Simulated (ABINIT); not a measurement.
A series of runs on CsPbCl3 (Pm-3m).

```cif
data_structure
_symmetry_space_group_name_H-M 'P 1'
_symmetry_Int_Tables_number 1
_cell_length_a 5.6050
_cell_length_b 5.6050
_cell_length_c 5.6050
_cell_angle_alpha 90.000
_cell_angle_beta 90.000
_cell_angle_gamma 90.000
_cell_volume 176.09
loop_
_atom_site_label
_atom_site_type_symbol
_atom_site_fract_x
_atom_site_fract_y
_atom_site_fract_z
_atom_site_occupancy
Cs1 Cs 0.00000 0.00000 0.00000 1
Pb2 Pb 0.50000 0.50000 0.50000 1
Cl3 Cl 0.50000 0.50000 0.00000 1
Cl4 Cl 0.00000 0.50000 0.50000 1
Cl5 Cl 0.50000 0.00000 0.50000 1
```

The cell and positions come from the Crystallography Open Database and are kept as given unless a step says otherwise. Spin-orbit coupling is left out unless a run names it.

Binding of the lowest exciton below the direct gap on several meshes. The term is the screened Coulomb energy of one cell of the mesh. Program: ABINIT 10.8.3.

| run | mesh cell's Coulomb term (eV) | binding (eV) |
| --- | --- | --- |
| 8×8×8 | 0.2657 | 0.273 |
| 6×6×6 | 0.3542 | 0.360 |
| 2×2×2 | 1.063 | 0.996 |

**Question.** Fit the values against the mesh cell's Coulomb term by a straight line and predict the withheld run, 4×4×4 (mesh cell's Coulomb term = 0.5313). How good is the prediction?

Least squares: the means are x = 0.5609 and y = 0.543 eV; Σ(x − x̄)(y − ȳ) = 0.3448 and Σ(x − x̄)² = 0.3817, so the slope is 0.9033.

binding: 0.037 +0.9033 x eV, with an r.m.s. residual of 0.003 eV. It predicts 0.517 eV; the run gave 0.534 eV, a miss of +0.017 eV, 2 % of the range of the series. The prediction is good.

The binding follows the mesh's own term while the mesh is too coarse to resolve the exciton, and levels off only beyond that, so no converged binding can be read from this line.

Limits: not at the basis limit; no spin-orbit coupling; coarse k mesh.

Wall times in the study that this comes from, which may hold more runs than are used here (ABINIT, PBE, CsPbCl3, 5 atoms, cutoff 32 Ha), all on 4 MPI ranks of Arm Neoverse V2, shared host:

| run | k-mesh | bands | empty bands | screening cutoff | wall time |
| --- | --- | --- | --- | --- | --- |
| SCF | 4×4×4 | – | – | – | 40 s |
| states at fixed density | 2×2×2 | 257 | – | – | 2.2 min |
| BSE | 2×2×2 | 29 | 3 | 3 Ha | 5 s |
| states at fixed density | 4×4×4 | 38 | – | – | 32 s |
| BSE | 4×4×4 | 29 | 3 | 3 Ha | 13 s |
| states at fixed density | 6×6×6 | 38 | – | – | 52 s |
| BSE | 6×6×6 | 29 | 3 | 3 Ha | 82 s |
| states at fixed density | 8×8×8 | 38 | – | – | 92 s |
| BSE | 8×8×8 | 29 | 3 | 3 Ha | 7.3 min |

Each time is that of one step. Some steps read the files of earlier runs, which need not all be listed here.

[Paths, hosts, dates, memory and timing lines, banners, echoed tables and standing remarks are left out of the program output.]

[Logs are printed without paths, hosts, clocks, repeated set-up lines and the standing remarks that a program may print on its own settings, such as how far it seeks lower states.]

[Runs of the session that timed out or met a known fault of the program may be left out.]

[Hosts, paths, dates, database ids (printed as entryN), source tags and the programs' standing remarks are cut or masked in the printed files.]

[G0W0 gaps are taken among the corrected bands and points alone; a level outside them can change the order at an edge.]

[Where the unnamed code stands beside ABINIT at settings called matched, ABINIT's density can come from a denser mesh and the files from another edition; pairs whose starting gaps differed by over 0.03 eV were left out, so agreement reads better than it is.]
